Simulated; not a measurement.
# ZnCdTe2: band edges against volume, part 3 of 4

How does the volume move the gap of ZnCdTe2? The cell was relaxed beforehand at this level; its volume lies 6.0 % under that of the starting entry.

DFT PBEsol, scalar-relativistic, plane waves, PAW.

So far, gap on the ground-state mesh (eV): step 2 (tighter thresholds) 0.713; step 5 (curvature at the band edges, V/V0 1.06) 0.546; step 8 (curvature at the band edges, V/V0 1.03) 0.627; step 11 (curvature at the band edges, V/V0 0.97) 0.802.

## Step 12: Another volume, V/V0 0.94

The next volume of the series.

The cell differs from the one that the last finished run ended in (a 7.652 → 7.564 Å, b 7.652 → 7.564 Å, c 7.652 → 7.564 Å).

input.yaml

```yaml
crystal:
  lattice:
    - [2.1697981441, 1.2527335426, 7.1369887569]
    - [-2.1697981441, 1.2527335426, 7.1369887569]
    - [0.0, -2.5054670851, 7.1369887569]
  atoms:
    - { symbol: Zn, position: [0.4993356644, 0.4993356644, 0.4993356644] }
    - { symbol: Cd, position: [0.0016247096, 0.0016247096, 0.0016247096] }
    - { symbol: Te, position: [0.1295802743, 0.1295802743, 0.1295802743] }
    - { symbol: Te, position: [0.6194593517, 0.6194593517, 0.6194593517] }
kpoints:
  mp_grid: { grid: [9, 9, 9] }
hamiltonian:
  xc: pbesol
scf:
  occupations: { method: gaussian, width: 0.02 }
output:
  forces: true
  stress: true
  eigenvalues: true
  write_density: true
  write_potential: true
  elf: true
  volumetric_format: npy
relax:
  adjacent_minimum: "off"
  f_tol: 0.001
  max_steps: 60
  cell: { stress_tol: 0.02, fix: [volume] }
```

Launch:

```console
dft run input.yaml --threads 4 --pin off --max-ram 8192MiB --backend cpu --events-out ev --progress --plain --runs-dir out
```

Numbers of over 12 decimals in the logs are rounded to 6 here.

The log of the run:

```text
[...]
Crystal: 4 atoms, lattice volume = 116.398 Å³
Basis set: ecut = 420 eV, 2297 PW (Γ), FFT grids on a1−a2, a2, −a2+a3, exchange–correlation on 60×108×60 points (8 copies of the dense FFT grid, shifted against one another)
Bands: 39, of which v1, the nominal top of the filled ones, is band 32 counted from 1 (31 counted from 0)
Symmetry: 6 space group operations
[...]
cell:  # Å, volume = 116.3977 Å³
    - [2.167005, 1.251121, 7.155401]
    - [-2.167005, 1.251121, 7.155401]
    - [-9.199854295733504e-19, -2.502242, 7.155401]
  atoms:
    - { symbol: Zn, position: [0.498927, 0.498927, 0.498927] }
    - { symbol: Cd, position: [0.0022786, 0.0022786, 0.0022786] }
    - { symbol: Te, position: [0.129821, 0.129821, 0.129821] }
    - { symbol: Te, position: [0.618973, 0.618973, 0.618973] }
[key lines of the parts left out:]
SCF converged after 6 iterations
Free energy (F): -25269.422959 eV
Fermi energy:    8.671823 eV
P = ⅓ Tr σ = 3.1915 GPa (31.915 kbar)
```

It took 48 s on 4 threads of Arm Neoverse V2, shared host; peak memory 0.65 GiB.

The steps of the relaxation:

```tsv
step	energy less that of the first step (eV)	largest force component (eV/Å)	pressure (GPa)	volume (Å³)
1	0.0000	0.0704	3.25	116.40
2	-0.0003	0.0930	3.15	116.40
3	-0.0013	0.0029	3.19	116.40
4	-0.0013	0.0007	3.19	116.40
5*	-0.0013	0.0007	3.19	116.40
```

Relaxation steps marked * repeat the geometry before them on a plane-wave basis chosen anew for their cell, so energy and pressure can jump there.

The run keeps the 6 symmetry operations that it works with, so distortions that break them were not tested.

```tsv
conventional cell, symmetrised	before	after	change
a (Å)	4.340	4.334	-0.1 %
b (Å)	4.340	4.334	-0.1 %
c (Å)	21.411	21.466	+0.3 %
volume (Å³/atom)	29.10	29.10	+0.0 %
```

The atoms that moved most (Å, as changes of fractional coordinates times the final cell):

```tsv
atom	dx	dy	dz	length
Cd2	0.000	0.000	0.014	0.014
Te4	0.000	0.000	-0.010	0.010
Zn1	0.000	0.000	-0.009	0.009
Te3	0.000	0.000	0.005	0.005
```

The relaxed structure:

```xyz
4
Lattice="2.1670 1.2511 7.1554 -2.1670 1.2511 7.1554 0.0000 -2.5022 7.1554" Properties=species:S:1:pos:R:3 pbc="T T T"
Zn    0.0000    0.0000   10.7101
Cd    0.0000    0.0000    0.0489
Te    0.0000    0.0000    2.7868
Te    0.0000    0.0000   13.2870
```

The relaxation ends with a largest force component of 7.2e-4 eV/Å.

## Step 13: Band mesh and path, V/V0 0.94

input.yaml

```yaml
crystal:
  lattice:
    - [2.1670047389, 1.2511207693, 7.1554006699]
    - [-2.1670047389, 1.2511207693, 7.1554006699]
    - [0.0, -2.5022415386, 7.1554006699]
  atoms:
    - { symbol: Zn, position: [0.4989269283, 0.4989269283, 0.4989269283] }
    - { symbol: Cd, position: [0.002278603, 0.002278603, 0.002278603] }
    - { symbol: Te, position: [0.129821355, 0.129821355, 0.129821355] }
    - { symbol: Te, position: [0.6189731137, 0.6189731137, 0.6189731137] }
kpoints:
  mp_grid: { grid: [9, 9, 9] }
  band_path:
    path:
      - [[0.0, 0.0, 0.0], [-0.5, -0.5, -0.5], [-0.5, -0.18704831, -0.81295169]]
      - [[-0.18704831, 0.18704831, -0.5], [0.0, 0.0, -0.5], [0.0, 0.0, 0.0], [0.0, 0.34352416, -0.34352416]]
      - [[-0.34352416, 0.0, -0.65647584], [-0.5, 0.0, -0.5], [0.0, 0.0, 0.0]]
    npoints: 8
hamiltonian:
  xc: pbesol
scf:
  occupations: { method: gaussian, width: 0.01 }
  n_extra_bands: 10
output:
  eigenvalues: true
  boltztrap: { nscf_kmesh: [12, 12, 12] }
checkpoint:
  read: start.run
  write: ck
  compress: false
  write_wavefunctions: false
  write_every: 100000
```

The log of the run:

```text
[...]
Warning: checkpoint.read: basis.fft_grid_basis: the saved state records [[1, -1, 0], [0, 1, 0], [0, -1, 1]]; without it this run's FFT boxes would lie on [[1, 0, -1], [0, 1, -1], [0, 0, 1]]; this run lays them on the saved basis, on which the saved density and orbitals are stored
[...]
Crystal: 4 atoms, lattice volume = 116.398 Å³
Basis set: ecut = 420 eV, 2297 PW (Γ), FFT grids on a1−a2, a2, −a2+a3
[...]
--- Band table (eV; the first three rows and the last of 85) ---
  k-point 0: bands = [... 28 lower, 7.1122, 8.0158, 8.2242, 8.2242, 9.1192, 10.1050, 12.4816, 12.4816, ... 6 higher]
  k-point 1: bands = [... 28 lower, 6.9733, 7.2529, 7.9046, 7.9994, 9.9515, 10.7013, 12.2103, 12.7704, ... 6 higher]
  k-point 2: bands = [... 28 lower, 5.9379, 6.6638, 7.4255, 7.5198, 10.6619, 11.2795, 11.9682, 13.0850, ... 6 higher]
  k-point 84: bands = [... 28 lower, 6.6379, 7.0850, 7.4023, 7.8218, 10.4174, 11.3227, 12.2079, 13.0751, ... 6 higher]
[key lines of the parts left out:]
SCF converged after 3 iterations
Free energy (F): -25269.422986 eV
Fermi energy:    8.671712 eV
```

Wall time 28 s (4 threads); peak memory 0.74 GiB.

## Step 14: Effective masses, V/V0 0.94

input.yaml, the sections that differ from step 13:

```yaml
kpoints:
  mp_grid: { grid: [9, 9, 9] }
output:
  eigenvalues: true
  eigenstates:
    kpoints:
      - [0.0, 0.0, 0.0]
      - [0.002759116, -0.002759116, 0.0]
      - [0.001592976, 0.001592976, -0.003185953]
      - [0.009110539, 0.009110539, 0.009110539]
      - [0.003077394, -0.000824585, -0.002252809]
      - [0.000824585, -0.003077394, 0.002252809]
      - [0.008393114, 0.004491134, 0.006442124]
      - [-0.004491134, -0.008393114, -0.006442124]
      [... 151 more points cut here ...]
# crystal, hamiltonian, scf, checkpoint: as in step 13
```

The log of the run:

```text
[...]
Crystal: 4 atoms, lattice volume = 116.398 Å³
Basis set: ecut = 420 eV, 2297 PW (Γ), FFT grids on a1−a2, a2, −a2+a3
Bands: 42, of which v1, the nominal top of the filled ones, is band 32 counted from 1 (31 counted from 0)
Symmetry: 6 space group operations
[...]
k-points: 85 of 729 (time reversal used)
[...]
--- Band table (eV; the first three rows and the last of 85) ---
  k-point 0: bands = [... 28 lower, 7.1122, 8.0158, 8.2242, 8.2242, 9.1192, 10.1050, 12.4816, 12.4816, ... 6 higher]
  k-point 1: bands = [... 28 lower, 6.9733, 7.2529, 7.9046, 7.9994, 9.9515, 10.7013, 12.2103, 12.7704, ... 6 higher]
  k-point 2: bands = [... 28 lower, 5.9379, 6.6638, 7.4255, 7.5198, 10.6619, 11.2795, 11.9682, 13.0850, ... 6 higher]
  k-point 84: bands = [... 28 lower, 6.6379, 7.0850, 7.4023, 7.8218, 10.4174, 11.3227, 12.2079, 13.0751, ... 6 higher]
[key lines of the parts left out:]
SCF converged after 3 iterations
Free energy (F): -25269.422986 eV
Fermi energy:    8.671712 eV
```

It took 23 s on 4 threads; peak memory 0.69 GiB.

At V/V0 = 0.94 the gap is 0.90 eV, from Γ to Γ, against 0.80 eV (Γ to Γ) at 0.97.

## Step 15: Another volume, V/V0 0.9

The next volume of the series.

The cell differs from the one that the last finished run ended in (a 7.580 → 7.455 Å, b 7.580 → 7.455 Å, c 7.580 → 7.455 Å).

input.yaml

```yaml
crystal:
  lattice:
    - [2.1385736855, 1.234706093, 7.0342839915]
    - [-2.1385736855, 1.234706093, 7.0342839915]
    - [0.0, -2.469412186, 7.0342839915]
  atoms:
    - { symbol: Zn, position: [0.4993356644, 0.4993356644, 0.4993356644] }
    - { symbol: Cd, position: [0.0016247096, 0.0016247096, 0.0016247096] }
    - { symbol: Te, position: [0.1295802743, 0.1295802743, 0.1295802743] }
    - { symbol: Te, position: [0.6194593517, 0.6194593517, 0.6194593517] }
kpoints:
  mp_grid: { grid: [9, 9, 9] }
hamiltonian:
  xc: pbesol
scf:
  occupations: { method: gaussian, width: 0.02 }
output:
  forces: true
  stress: true
  eigenvalues: true
relax:
  adjacent_minimum: "off"
  f_tol: 0.001
  max_steps: 60
  cell: { stress_tol: 0.02, fix: [volume] }
```

The log of the run:

```text
[...]
Crystal: 4 atoms, lattice volume = 111.445 Å³
Basis set: ecut = 420 eV, 2147 PW (Γ), FFT grids on a1−a3, a2−a3, a3, exchange–correlation on 60×60×100 points (8 copies of the dense FFT grid, shifted against one another)
Bands: 39, of which v1, the nominal top of the filled ones, is band 32 counted from 1 (31 counted from 0)
Symmetry: 6 space group operations
[...]
--- Relaxed structure (6 steps of the walk, 6 accepted, 1 SCFs on fresh bases) ---
[...]
cell:  # Å, volume = 111.4446 Å³
    - [2.133225, 1.231618, 7.069604]
    - [-2.133225, 1.231618, 7.069604]
    - [0, -2.463236, 7.069604]
  atoms:
    - { symbol: Zn, position: [0.498669, 0.498669, 0.498669] }
    - { symbol: Cd, position: [0.00279793, 0.00279793, 0.00279793] }
    - { symbol: Te, position: [0.129963, 0.129963, 0.129963] }
    - { symbol: Te, position: [0.618570, 0.618570, 0.618570] }
[key lines of the parts left out:]
SCF converged after 6 iterations
Free energy (F): -25269.282334 eV
Fermi energy:    9.428065 eV
P = ⅓ Tr σ = 6.0133 GPa (60.133 kbar)
```

Wall time 53 s (4 threads); peak memory 0.64 GiB; 3.5 min of CPU time.

The relaxation ends with a largest force component of 4.0e-4 eV/Å.

## Step 16: Bands over the whole zone, V/V0 0.9

input.yaml

```yaml
crystal:
  lattice:
    - [2.1332247382, 1.2316178768, 7.0696044023]
    - [-2.1332247382, 1.2316178768, 7.0696044023]
    - [0.0, -2.4632357537, 7.0696044023]
  atoms:
    - { symbol: Zn, position: [0.4986688977, 0.4986688977, 0.4986688977] }
    - { symbol: Cd, position: [0.0027979322, 0.0027979322, 0.0027979322] }
    - { symbol: Te, position: [0.1299628476, 0.1299628476, 0.1299628476] }
    - { symbol: Te, position: [0.6185703225, 0.6185703225, 0.6185703225] }
kpoints:
  mp_grid: { grid: [9, 9, 9] }
  band_path:
    path:
      - [[0.0, 0.0, 0.0], [-0.5, -0.5, -0.5], [-0.5, -0.18690014, -0.81309986]]
      - [[-0.18690014, 0.18690014, -0.5], [0.0, 0.0, -0.5], [0.0, 0.0, 0.0], [0.0, 0.34345007, -0.34345007]]
      - [[-0.34345007, 0.0, -0.65654993], [-0.5, 0.0, -0.5], [0.0, 0.0, 0.0]]
    npoints: 8
hamiltonian:
  xc: pbesol
scf:
  occupations: { method: gaussian, width: 0.01 }
  n_extra_bands: 10
output:
  eigenvalues: true
  boltztrap: { nscf_kmesh: [12, 12, 12] }
checkpoint:
  read: start.run
  write: ck
  compress: false
  write_wavefunctions: false
  write_every: 100000
```

The log of the run:

```text
[...]
Crystal: 4 atoms, lattice volume = 111.445 Å³
Basis set: ecut = 420 eV, 2159 PW (Γ), FFT grids on a1−a3, a2−a3, a3
Bands: 42, of which v1, the nominal top of the filled ones, is band 32 counted from 1 (31 counted from 0)
Symmetry: 6 space group operations
[...]
k-points: 85 of 729 (time reversal used)
[...]
--- Band table (eV; the first three rows and the last of 85) ---
  k-point 0: bands = [... 28 lower, 7.7046, 8.6632, 8.9160, 8.9160, 9.9398, 10.8593, 13.1059, 13.1059, ... 6 higher]
  k-point 1: bands = [... 28 lower, 7.5524, 7.9280, 8.5501, 8.6717, 10.7546, 11.4613, 12.8273, 13.4043, ... 6 higher]
  k-point 2: bands = [... 28 lower, 6.5484, 7.2146, 8.0396, 8.1569, 11.3959, 12.0106, 12.5921, 13.8045, ... 6 higher]
  k-point 84: bands = [... 28 lower, 7.1876, 7.6665, 8.0358, 8.4859, 11.1723, 12.1498, 12.8581, 13.7220, ... 6 higher]
[key lines of the parts left out:]
SCF converged after 3 iterations
Free energy (F): -25269.282358 eV
Fermi energy:    9.427968 eV
```

Run time: 26 s. Hardware: 4 threads; peak memory 0.72 GiB; 1.7 min of CPU time.

## Step 17: Curvature at the band edges, V/V0 0.9

input.yaml, the sections that differ from step 16:

```yaml
kpoints:
  mp_grid: { grid: [9, 9, 9] }
output:
  eigenvalues: true
  eigenstates:
    kpoints:
      - [0.0, 0.0, 0.0]
      - [0.002716106, -0.002716106, 0.0]
      - [0.001568145, 0.001568145, -0.003136289]
      - [0.0090013, 0.0090013, 0.0090013]
      - [0.003029423, -0.000811731, -0.002217691]
      - [0.000811731, -0.003029423, 0.002217691]
      - [0.008285457, 0.004444303, 0.00636488]
      - [-0.004444303, -0.008285457, -0.00636488]
      [... 151 more points cut here ...]
# crystal, hamiltonian, scf, checkpoint: as in step 16
```

The log of the run:

```text
[...]
Crystal: 4 atoms, lattice volume = 111.445 Å³
Basis set: ecut = 420 eV, 2159 PW (Γ), FFT grids on a1−a3, a2−a3, a3
Bands: 42, of which v1, the nominal top of the filled ones, is band 32 counted from 1 (31 counted from 0)
Symmetry: 6 space group operations
[...]
k-points: 85 of 729 (time reversal used)
[...]
--- Band table (eV; the first three rows and the last of 85) ---
  k-point 0: bands = [... 28 lower, 7.7046, 8.6632, 8.9160, 8.9160, 9.9398, 10.8593, 13.1059, 13.1059, ... 6 higher]
  k-point 1: bands = [... 28 lower, 7.5524, 7.9280, 8.5501, 8.6717, 10.7546, 11.4613, 12.8273, 13.4043, ... 6 higher]
  k-point 2: bands = [... 28 lower, 6.5484, 7.2146, 8.0396, 8.1569, 11.3959, 12.0106, 12.5921, 13.8045, ... 6 higher]
  k-point 84: bands = [... 28 lower, 7.1876, 7.6665, 8.0358, 8.4859, 11.1723, 12.1498, 12.8581, 13.7220, ... 6 higher]
[key lines of the parts left out:]
SCF converged after 3 iterations
Free energy (F): -25269.282358 eV
Fermi energy:    9.427968 eV
```

Wall time 22 s (4 threads); peak memory 0.66 GiB.

Principal masses from central differences at 0.008 and 0.03 1/Å; none where several bands meet, where no mass tensor could be fitted or where the gap at the point is too small for a parabola. Band extrema:

```tsv
band	point	k1	k2	k3	valleys in the zone	degeneracy	E - E_VBM (eV)	direct gap there (eV)	m1 (m_e)	m2 (m_e)	m3 (m_e)	DOS mass of one valley (m_e)	conductivity mass (m_e)	non-parabolicity (1/eV)
conduction	Γ	0	0	0	1	1	1.024	1.024	0.0858	0.0859	0.113	0.094	0.0933	1.1
conduction	F	0	-0.5	-0.5	3	1	1.589	2.597	0.14	0.183	3.82	0.46	0.233	-
valence	Γ	0	0	0	1	2	0	1.024	-	-	-	-	-	-
```

At V/V0 = 0.9 the gap is 1.02 eV, from Γ to Γ, against 0.90 eV (Γ to Γ) at 0.94.

(Continued in part 4 of 4.)

[Launcher and loader lines and one remark on files are left out of these logs.]

[Logs are printed without paths, hosts, clocks, repeated set-up lines and the standing remarks that a program may print on its own settings, such as how far it seeks lower states.]

[Hosts, paths, dates, database ids (printed as entryN), source tags and the programs' standing remarks are cut or masked in the printed files.]
